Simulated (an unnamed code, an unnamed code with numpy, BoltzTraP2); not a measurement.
# ZnO: |S| of electrons against n = N_ionised, fitted and tested on a withheld row

System: ZnO, 2 Zn and 2 O in the cell, space group P6_3mc. Cell as run: a = 3.249, b = 3.249, c = 5.206 Å, angles 90.0, 90.0, 120.0°, 4 atoms. From the study “What limits the mobility in ZnO”.

Method: DFT PBE, scalar-relativistic, plane waves, PAW (unnamed code). Settings shared by all rows: cutoff 420 eV. The relaxation-time mobilities include in-scattering, computed again from the inputs after a first pass without it. The continuum model cannot tell whether a carrier traps itself on a few atoms, as holes do in many halides and oxides. Two models stand side by side: the polaron model dresses the carrier and counts polar modes alone, while the relaxation-time model keeps the bare mass and adds acoustic and impurity scattering, so their mobilities need not agree. Hellwarth's formula also reads low where kT is well under the phonon energy, by about 3kT/2ħω. These are closed-form models on parabolic, isotropic bands, good for trends.

Parabolic valleys; elastic rates added, polar scattering with in-scattering (Rode's ladder).

Results; the value marked ? is withheld:

| n = N_ionised (cm⁻³) | \|S\| of electrons (μV/K) |
| --- | --- |
| 1.000e15 | 789 |
| 1.000e16 | 594 |
| 1.000e17 | ? |
| 1.000e18 | 220 |
| 1.000e19 | 84 |
| 1.000e20 | 23 |

**Question.** Fit the rows given and predict the |S| of electrons at n = N_ionised = 1.000e17 cm⁻³.

**Law.** For a non-degenerate semiconductor the Seebeck coefficient moves by (k/e) ln 10 = 198 μV/K for each decade of carriers, a straight line in log10 n. Only rows with |S| over 200 μV/K (a picked bound, near the onset of degeneracy) and past any maximum of |S| are used. In symbols, S = c0 + c1 log10 n, with |S| of electrons in μV/K.

**Fit.** Least squares on 3 rows: the means are 16.3333 for log10 n and 534.333 for the value; the sums about the means are Sxx = 4.66667 and Sxy = -883.333. So c1 = Sxy/Sxx = -189.29 and c0 = 534.333 − c1 × 16.3333 = 3626.

| n = N_ionised (cm⁻³) | log10 n | computed | fit | computed − fit |
| --- | --- | --- | --- | --- |
| 1.000e15 | 15 | 789 | 786.7 | 2.3 |
| 1.000e16 | 16 | 594 | 597.4 | -3.4 |
| 1.000e18 | 18 | 220 | 218.8 | 1.2 |

The slope is -189 μV/K a decade, 95 % of the non-degenerate 198.

**Prediction.** At n = N_ionised = 1.000e17 cm⁻³, log10 n = 17, so the law predicts 408.1 μV/K. The computed value is 403 μV/K, 5.1 below the prediction (1.2 % of it). The row lies between fitted rows, so this is an interpolation.

Measured cost of this study's runs, whether or not they are used above (PBE, ZnO, 4 atoms), all on 2 threads of Arm Neoverse V2, shared host:

| program | run | k-mesh | cutoff | dense mesh | runs | wall time |
| --- | --- | --- | --- | --- | --- | --- |
| unnamed code | SCF | 6×6×4 | 420 eV | – | 1 | 0.99 s |
| unnamed code | relaxation of atoms | 9×9×6 | 420 eV | – | 1 | 10 s |
| unnamed code | SCF | 9×9×6 | 420 eV | – | 1 | 2.4 s |
| unnamed code | SCF, dense-mesh levels and bands, from a saved state | 9×9×6 | 420 eV | 24×24×12 | 1 | 19 s |
| unnamed code | SCF and states at listed k-points, from a saved state | 9×9×6 | 420 eV | – | 1 | 6.2 s |
| BoltzTraP2 | BoltzTraP2 interpolation and integration | – | – | 24×24×12 | 2 | 5 to 6.6 s each |
| unnamed code | relaxation of atoms and states at listed k-points | 9×9×4 | 420 eV | – | 6 | 2.8 to 15 s each |
| unnamed code | SCF | 9×9×4 | 420 eV | – | 1 | 9.4 s |
| unnamed code | DFPT phonons | 9×9×6 | 420 eV | – | 1 | 1.7 min |
| unnamed code | SCF | 9×9×6 | 1240 eV | – | 1 | 12 s |
| unnamed code | SCF, dense-mesh levels and bands, from a saved state | 9×9×6 | 1240 eV | 24×24×12 | 1 | 1.7 min |
| unnamed code | SCF and states at listed k-points, from a saved state | 9×9×6 | 1240 eV | – | 1 | 32 s |

[Hosts, paths, dates, database ids (printed as entryN), source tags and the programs' standing remarks are cut or masked in the printed files.]
